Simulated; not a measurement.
Computed results, one entry a study.

```cif
data_p
_symmetry_space_group_name_H-M 'P 1'
_symmetry_Int_Tables_number 1
_cell_length_a 4.4391
_cell_length_b 3.2971
_cell_length_c 27.4000
_cell_angle_alpha 90.000
_cell_angle_beta 90.000
_cell_angle_gamma 90.000
_cell_volume 401.02
loop_
_atom_site_label
_atom_site_type_symbol
_atom_site_fract_x
_atom_site_fract_y
_atom_site_fract_z
_atom_site_occupancy
P1 P 0.41751 0.39838 0.46128 1
P2 P 0.08249 0.89838 0.46128 1
P3 P 0.91751 0.89838 0.53872 1
P4 P 0.58249 0.39838 0.53872 1
_calc_subject 'From PBE to G0W0: P (layers cut from the bulk crystal)'
_calc_method 'DFT, PBE, plane waves, PAW (and 1 further level or step)'
_calc_program 'unnamed code'
_calc_settings_of_one_run 'cutoff 420 eV, 4×6×1 k-mesh, smearing width 0.02 eV, default PAW'
_calc_cost '2 runs, 50 s in all on 1 × NVIDIA H100 80GB HBM3 (shared by 6 runs) with 2 threads of AMD EPYC 7R13 (Zen 3), shared host (the runs of this entry)'
_calc_notes 'The program’s warnings: xc potential rough in thin density. The structure was relaxed with PBE-D3(BJ). Bands and cutoff are finite, so the gap is not at the basis limit. The miss can reach some tenths of an eV and take either sign; the mesh is an error of its own. The mesh in the plane is coarse for a sheet; gap and any exciton binding can still move on denser ones.'
_calc_pbe_gap '0.73 eV, indirect (only 1 meV under the direct gap)'
_calc_g0w0_gap_on_the_mesh '1.51 eV, from k = Γ to k = Γ'
_calc_gw_settings '6×8×1 mesh, 651 empty bands, screening to 80 eV'
_calc_known_limits 'not at the basis limit; coarse mesh for a sheet'
```

[Paths, hosts, dates, memory and timing lines, banners, echoed tables and standing remarks are left out of the program output.]

[Logs are printed without paths, hosts, clocks, repeated set-up lines and the standing remarks that a program may print on its own settings, such as how far it seeks lower states.]

[Runs of the session that timed out or met a known fault of the program may be left out.]

[Cells called generated may have been cut or substituted from an entry of the Crystallography Open Database or the Materials Project.]

[Hosts, paths, dates, database ids (printed as entryN), source tags and the programs' standing remarks are cut or masked in the printed files.]
